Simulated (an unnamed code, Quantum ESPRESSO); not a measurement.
## NaHO: band edges in two programs

How far can the band-edge numbers of NaHO be trusted? Compute them twice, with different programs.

Program: Quantum ESPRESSO 7.5 and the unnamed code. Level of theory: DFT PBEsol, scalar-relativistic, plane waves, GBRV ultrasoft pseudopotentials, in the first sound run; inputs show where later runs differ. Results are calculated unless marked as measured.

### Step 1. The structure

Symmetry: R3m, No. 160, trigonal system. Conventional cell: a = 3.757 Å, b = 3.757 Å, c = 7.393 Å, α = 90.00°, β = 90.00°, γ = 120.00°. Na has 3 H at 2.23 Å and 6 O at 2.38 to 2.63 Å nearest. H has 1 O at 0.98 Å and 3 Na at 2.23 Å nearest. O has 4 H at 0.98 to 2.63 Å and 6 Na at 2.38 to 2.63 Å nearest. Farther neighbours and most contacts between anions are not listed.

Coordinates:

```cif
data_structure
_symmetry_space_group_name_H-M 'P 1'
_symmetry_Int_Tables_number 1
_cell_length_a 3.2830
_cell_length_b 3.2830
_cell_length_c 3.2830
_cell_angle_alpha 69.810
_cell_angle_beta 69.810
_cell_angle_gamma 69.810
_cell_volume 30.13
loop_
_atom_site_label
_atom_site_type_symbol
_atom_site_fract_x
_atom_site_fract_y
_atom_site_fract_z
_atom_site_occupancy
Na1 Na 0.01709 0.01709 0.01709 1
H2 H 0.61455 0.61455 0.61455 1
O3 O 0.48157 0.48157 0.48157 1
```

### Step 2. Ground state, Quantum ESPRESSO

The self-consistent density of the unstrained cell, on which its band runs build.

Input file scf.in:

```
&CONTROL
  calculation = 'scf'
  prefix      = 'x'
  outdir      = './tmp'
  pseudo_dir  = './pseudo'
  tprnfor     = .true.
  tstress     = .true.
/
&SYSTEM
  ibrav       = 0
  nat         = 3
  ntyp        = 3
  ecutwfc     = 45.0
  ecutrho     = 270.0
  occupations = 'fixed'
  nbnd        = 10
/
&ELECTRONS
  conv_thr         = 1.0d-12
  mixing_beta      = 0.7
  electron_maxstep = 100
/
ATOMIC_SPECIES
 Na     22.9898  Na.upf
 H       1.0080  H.upf
 O      15.9990  O.upf
CELL_PARAMETERS angstrom
     1.878585722    1.084601972    2.464247076
    -1.878585722    1.084601972    2.464247076
     0.000000000   -2.169203944    2.464247076
ATOMIC_POSITIONS crystal
 Na     0.017085973   0.017085973   0.017085973
 H      0.614552942   0.614552942   0.614552942
 O      0.481566085   0.481566085   0.481566085
K_POINTS automatic
 9 9 9 0 0 0
```

Started as:

```bash
OMP_NUM_THREADS=1 mpirun -n 4 pw.x -nk 4 -in scf.in > scf.out
```

The program printed:

```text
Program PWSCF v.7.5

     This program is part of the open-source Quantum ESPRESSO suite
     for quantum simulation of materials; please cite
         "P. Giannozzi et al., J. Phys.:Condens. Matter 21 395502 (2009);
         "P. Giannozzi et al., J. Phys.:Condens. Matter 29 465901 (2017);
         "P. Giannozzi et al., J. Chem. Phys. 152 154105 (2020);
     in publications or presentations arising from this work. More details at

     Message from routine setup:
     using ibrav=0 with symmetry is DISCOURAGED, use correct ibrav instead

     G-vector sticks info
     --------------------
     sticks:   dense  smooth     PW     G-vecs:    dense   smooth      PW
     Sum         777     523    173                15211     8275    1559

     Using Slab Decomposition

     bravais-lattice index     =            0
     lattice parameter (alat)  =       6.2039  a.u.
     unit-cell volume          =     203.2982 (a.u.)^3
     number of atoms/cell      =            3
     number of atomic types    =            3
     number of electrons       =        16.00
     number of Kohn-Sham states=           10
     kinetic-energy cutoff     =      45.0000  Ry
     charge density cutoff     =     270.0000  Ry
     scf convergence threshold =      1.0E-12
     mixing beta               =       0.7000
     number of iterations used =            8  plain     mixing
     Exchange-correlation= SLA  PW   PSX  PSC
                           (   1   4  10   8   0   0   0)

     celldm(1)=   6.203934  celldm(2)=   0.000000  celldm(3)=   0.000000
     celldm(4)=   0.000000  celldm(5)=   0.000000  celldm(6)=   0.000000

     crystal axes: (cart. coord. in units of alat)
               a(1) = (   0.572220   0.330371   0.750613 )
               a(2) = (  -0.572220   0.330371   0.750613 )
               a(3) = (   0.000000  -0.660742   0.750613 )

     reciprocal axes: (cart. coord. in units 2 pi/alat)
               b(1) = (  0.873790  0.504483  0.444082 )
               b(2) = ( -0.873790  0.504483  0.444082 )
               b(3) = (  0.000000 -1.008966  0.444082 )

     PseudoPot. # 1 for Na read from file:
     ./pseudo/Na.upf
     Pseudo is Ultrasoft, Zval =  9.0
     Using radial grid of  819 points,  5 beta functions with:
                l(1) =   0
                l(2) =   0
                l(3) =   1
                l(4) =   1
                l(5) =   2
     Q(r) pseudized with  8 coefficients,  rinner =    1.250   1.250   1.250
                                                       1.250   1.250

     PseudoPot. # 2 for H  read from file:
     ./pseudo/H.upf
     Pseudo is Ultrasoft, Zval =  1.0
     Using radial grid of  615 points,  2 beta functions with:
                l(1) =   0
                l(2) =   0
     Q(r) pseudized with  8 coefficients,  rinner =    0.700

     PseudoPot. # 3 for O  read from file:
     ./pseudo/O.upf
     Pseudo is Ultrasoft + core correction, Zval =  6.0
     Using radial grid of  737 points,  5 beta functions with:
                l(1) =   0
                l(2) =   0
                l(3) =   1
                l(4) =   1
                l(5) =   2
     Q(r) pseudized with  8 coefficients,  rinner =    0.900   0.900   0.900
                                                       0.900   0.900

     atomic species   valence    mass     pseudopotential
     Na                9.00    22.98980     Na( 1.00)
     H                 1.00     1.00800     H ( 1.00)
     O                 6.00    15.99900     O ( 1.00)

      6 Sym. Ops. (no inversion) found

   Cartesian axes

     site n.     atom                  positions (alat units)
         1        Na     tau(   1) = (  -0.0000000  -0.0000000   0.0384749  )
         2        H      tau(   2) = (   0.0000000  -0.0000000   1.3838740  )
         3        O      tau(   3) = (   0.0000000   0.0000000   1.0844090  )

     number of k points=    85
                       cart. coord. in units 2pi/alat
        k(    1) = (   0.0000000   0.0000000   0.0000000), wk =   0.0027435
        k(    2) = (   0.0000000  -0.1121074   0.0493424), wk =   0.0164609
        k(    3) = (   0.0000000  -0.2242147   0.0986848), wk =   0.0164609
        k(    4) = (   0.0000000  -0.3363221   0.1480272), wk =   0.0164609
        k(    5) = (   0.0000000  -0.4484294   0.1973696), wk =   0.0164609
        k(    6) = (  -0.0970878  -0.0560537   0.0986848), wk =   0.0164609
        k(    7) = (  -0.0970878  -0.1681610   0.1480272), wk =   0.0329218
        k(    8) = (  -0.0970878  -0.2802684   0.1973696), wk =   0.0329218
        k(    9) = (  -0.0970878  -0.3923758   0.2467120), wk =   0.0329218
        k(   10) = (  -0.0970878   0.5044831  -0.1480272), wk =   0.0329218
        k(   11) = (  -0.0970878   0.3923758  -0.0986848), wk =   0.0329218
        k(   12) = (  -0.0970878   0.2802684  -0.0493424), wk =   0.0329218
        k(   13) = (  -0.0970878   0.1681610  -0.0000000), wk =   0.0164609
        k(   14) = (  -0.1941756  -0.1121074   0.1973696), wk =   0.0164609
        k(   15) = (  -0.1941756  -0.2242147   0.2467120), wk =   0.0329218
        k(   16) = (  -0.1941756  -0.3363221   0.2960544), wk =   0.0329218
[...]
k(   78) = (  -0.0000000   0.7847515   0.0986848), wk =   0.0164609
        k(   79) = (  -0.0000000   0.6726441   0.1480272), wk =   0.0164609
        k(   80) = (  -0.0970878  -0.0560537   0.5427664), wk =   0.0164609
        k(   81) = (  -0.0970878   0.8408052   0.1480272), wk =   0.0329218
        k(   82) = (  -0.0970878   0.7286978   0.1973696), wk =   0.0329218
        k(   83) = (   0.6796147   0.3923758  -0.2467120), wk =   0.0164609
        k(   84) = (  -0.0000000   0.0000000   0.5921088), wk =   0.0054870
        k(   85) = (  -0.0000000   0.8968589   0.1973696), wk =   0.0164609

     Dense  grid:    15211 G-vectors     FFT dimensions: (  36,  36,  36)

     Smooth grid:     8275 G-vectors     FFT dimensions: (  27,  27,  27)

     Check: negative core charge=   -0.000003

     Initial potential from superposition of free atoms

     starting charge      15.9936, renormalised to      16.0000
     Starting wfcs are   10 randomized atomic wfcs

     per-process dynamical memory:    22.7 Mb

     Self-consistent Calculation

     iteration #  1     ecut=    45.00 Ry     beta= 0.70
     Davidson diagonalization with overlap
     ethr =  1.00E-02,  avg # of iterations =  3.8

     total energy              =    -128.47012716 Ry
     estimated scf accuracy    <       0.45494120 Ry

     iteration #  2     ecut=    45.00 Ry     beta= 0.70
     Davidson diagonalization with overlap
     ethr =  2.84E-03,  avg # of iterations =  2.4

[...]
k =-0.1942-0.3363 0.2961 (  1042 PWs)   bands (ev):

   -46.8954 -19.0857 -18.9963 -18.9735 -14.7824  -2.3639   0.8357   1.4904
[...]
k =-0.1942 0.5605-0.0987 (  1036 PWs)   bands (ev):

[...]
k =-0.1942 0.4484-0.0493 (  1030 PWs)   bands (ev):

[...]
k =-0.1942 0.3363-0.0000 (  1032 PWs)   bands (ev):

[...]
k =-0.2913-0.1682 0.2961 (  1032 PWs)   bands (ev):

[...]
k =-0.2913-0.2803 0.3454 (  1032 PWs)   bands (ev):

[...]
k =-0.2913 0.6166-0.0493 (  1025 PWs)   bands (ev):

[...]
k =-0.2913 0.5045-0.0000 (  1034 PWs)   bands (ev):

[...]
k =-0.3884-0.2242 0.3947 (  1029 PWs)   bands (ev):

[...]
k =-0.3884 0.6726-0.0000 (  1028 PWs)   bands (ev):

[...]
k =-0.0000 0.0000 0.1480 (  1039 PWs)   bands (ev):

[...]
k =-0.0000-0.1121 0.1974 (  1045 PWs)   bands (ev):

[...]
k =-0.0000-0.2242 0.2467 (  1043 PWs)   bands (ev):

[...]
k =-0.0000-0.3363 0.2961 (  1045 PWs)   bands (ev):

[...]
k =-0.0000 0.5605-0.0987 (  1039 PWs)   bands (ev):

[...]
k =-0.0000 0.4484-0.0493 (  1039 PWs)   bands (ev):

[...]
k =-0.0000 0.3363-0.0000 (  1041 PWs)   bands (ev):

[...]
k =-0.0000 0.2242 0.0493 (  1045 PWs)   bands (ev):

[...]
k =-0.0971-0.0561 0.2467 (  1053 PWs)   bands (ev):

[...]
k =-0.0971-0.1682 0.2961 (  1043 PWs)   bands (ev):

[...]
k =-0.0971-0.2803 0.3454 (  1046 PWs)   bands (ev):

[...]
k =-0.0971 0.6166-0.0493 (  1037 PWs)   bands (ev):

[...]
k =-0.0971 0.5045-0.0000 (  1042 PWs)   bands (ev):

[...]
k =-0.0971 0.3924 0.0493 (  1032 PWs)   bands (ev):

[...]
k =-0.0971 0.2803 0.0987 (  1041 PWs)   bands (ev):

[...]
k =-0.1942-0.1121 0.3454 (  1042 PWs)   bands (ev):

[...]
k =-0.1942-0.2242 0.3947 (  1041 PWs)   bands (ev):

[...]
k =-0.1942 0.6726-0.0000 (  1027 PWs)   bands (ev):

[...]
k =-0.1942 0.5605 0.0493 (  1031 PWs)   bands (ev):

[...]
k =-0.1942 0.4484 0.0987 (  1032 PWs)   bands (ev):

[...]
k =-0.1942 0.3363 0.1480 (  1039 PWs)   bands (ev):

[...]
k =-0.2913-0.1682 0.4441 (  1039 PWs)   bands (ev):

[...]
k =-0.2913 0.7287 0.0493 (  1031 PWs)   bands (ev):

[...]
k =-0.2913 0.6166 0.0987 (  1025 PWs)   bands (ev):

[...]
k =-0.2913 0.5045 0.1480 (  1036 PWs)   bands (ev):

[...]
k =-0.2913 0.3924 0.1974 (  1037 PWs)   bands (ev):

[...]
k = 0.4854 0.2803-0.3454 (  1025 PWs)   bands (ev):

[...]
k = 0.4854 0.1682-0.2961 (  1029 PWs)   bands (ev):

[...]
k = 0.4854 0.0561-0.2467 (  1036 PWs)   bands (ev):

[...]
k = 0.3884 0.2242-0.2467 (  1023 PWs)   bands (ev):

[...]
k = 0.3884 0.1121-0.1974 (  1033 PWs)   bands (ev):

[...]
k = 0.2913 0.1682-0.1480 (  1034 PWs)   bands (ev):

[...]
k =-0.0000 0.0000 0.2961 (  1048 PWs)   bands (ev):

[...]
k =-0.0000-0.1121 0.3454 (  1040 PWs)   bands (ev):

[...]
k =-0.0000-0.2242 0.3947 (  1042 PWs)   bands (ev):

[...]
k =-0.0000 0.6726-0.0000 (  1029 PWs)   bands (ev):

[...]
k =-0.0000 0.5605 0.0493 (  1036 PWs)   bands (ev):

[...]
k =-0.0000 0.4484 0.0987 (  1041 PWs)   bands (ev):

[...]
k =-0.0971-0.0561 0.3947 (  1038 PWs)   bands (ev):

[...]
k =-0.0971-0.1682 0.4441 (  1044 PWs)   bands (ev):

[...]
k =-0.0971 0.7287 0.0493 (  1033 PWs)   bands (ev):

[...]
k =-0.0971 0.6166 0.0987 (  1030 PWs)   bands (ev):

[...]
k =-0.1942-0.1121 0.4934 (  1043 PWs)   bands (ev):

[...]
k =-0.1942 0.5605 0.1974 (  1032 PWs)   bands (ev):

[...]
k = 0.5825 0.3363-0.2961 (  1033 PWs)   bands (ev):

[...]
k = 0.5825 0.2242-0.2467 (  1029 PWs)   bands (ev):

[...]
k = 0.4854 0.2803-0.1974 (  1030 PWs)   bands (ev):

[...]
k =-0.0000 0.0000 0.4441 (  1024 PWs)   bands (ev):

[...]
k =-0.0000-0.1121 0.4934 (  1034 PWs)   bands (ev):

[...]
k =-0.0000 0.7848 0.0987 (  1034 PWs)   bands (ev):

   -46.8919 -19.0768 -19.0138 -18.9923 -14.6361  -2.9700   0.9604   1.3901
     9.7440  11.7295

          k =-0.0000 0.6726 0.1480 (  1036 PWs)   bands (ev):

   -46.8922 -19.0562 -19.0286 -18.9982 -14.6611  -2.7658   0.7392   1.3152
    10.1174  12.0113

          k =-0.0971-0.0561 0.5428 (  1032 PWs)   bands (ev):

   -46.8915 -19.0881 -19.0002 -18.9942 -14.6139  -3.1397   1.2785   1.3273
     9.2382  11.8238

          k =-0.0971 0.8408 0.1480 (  1032 PWs)   bands (ev):

   -46.8911 -19.0820 -19.0080 -18.9983 -14.6060  -3.0966   1.1044   1.2846
     9.6219  12.0378

          k =-0.0971 0.7287 0.1974 (  1035 PWs)   bands (ev):

   -46.8915 -19.0613 -19.0194 -19.0052 -14.6364  -2.9069   0.9296   1.2039
    10.0532  12.3044

          k = 0.6796 0.3924-0.2467 (  1033 PWs)   bands (ev):

   -46.8910 -19.0774 -19.0090 -19.0030 -14.6060  -3.0737   1.0747   1.2312
     9.7513  12.2281

          k =-0.0000 0.0000 0.5921 (  1039 PWs)   bands (ev):

   -46.8908 -19.0997 -18.9965 -18.9965 -14.5703  -3.2761   1.3164   1.3164
     9.0831  12.0876

          k =-0.0000 0.8969 0.1974 (  1027 PWs)   bands (ev):

   -46.8906 -19.0961 -19.0018 -18.9976 -14.5671  -3.2518   1.2137   1.2973
     9.2947  12.2193

     highest occupied, lowest unoccupied level (ev):     1.9091    5.2661

!    total energy              =    -128.67860471 Ry
     estimated scf accuracy    <          8.4E-13 Ry

     The total energy is the sum of the following terms:
     one-electron contribution =     -81.15574895 Ry
     hartree contribution      =      46.15908853 Ry
     xc contribution           =     -22.10608470 Ry
     ewald contribution        =     -71.57585959 Ry

     convergence has been achieved in  11 iterations

     Forces acting on atoms (cartesian axes, Ry/au):

     atom    1 type  1   force =     0.00000000   -0.00000000   -0.00001131
     atom    2 type  2   force =    -0.00000000    0.00000000    0.00001814
     atom    3 type  3   force =    -0.00000000    0.00000000   -0.00000682

     Total force =     0.000022     Total SCF correction =     0.000003
     SCF correction compared to forces is large: reduce conv_thr to get better values

     Computing stress (Cartesian axis) and pressure

          total   stress  (Ry/bohr**3)                   (kbar)     P=        0.38
   0.00000253   0.00000000  -0.00000000            0.37        0.00       -0.00
  -0.00000000   0.00000253  -0.00000000           -0.00        0.37       -0.00
   0.00000000   0.00000000   0.00000267            0.00        0.00        0.39

     Writing all to output data dir ./tmp/x.save/ :
     XML data file, charge density, pseudopotentials, collected wavefunctions

   JOB DONE.
```

The job ended after 4.6 s (4 MPI ranks of Arm Neoverse V2, shared host; peak memory 0.09 GiB).

Numbers from this step:

```
free energy                  : -1750.7616 eV
energy per atom              : -583.5872 eV
volume per atom              : 10.04 Å³
pressure                     : 0.03767 GPa
gap on the ground-state mesh : 3.357 eV
```

At this level the gap is 3.36 eV on the k-mesh of the self-consistent run, which can miss the band edges.

[end of part 1 of 4]

[Launcher and loader lines and one remark on files are left out of these logs.]

[Logs are printed without paths, hosts, clocks, repeated set-up lines and the standing remarks that a program may print on its own settings, such as how far it seeks lower states.]

[Hosts, paths, dates, database ids (printed as entryN), source tags and the programs' standing remarks are cut or masked in the printed files.]
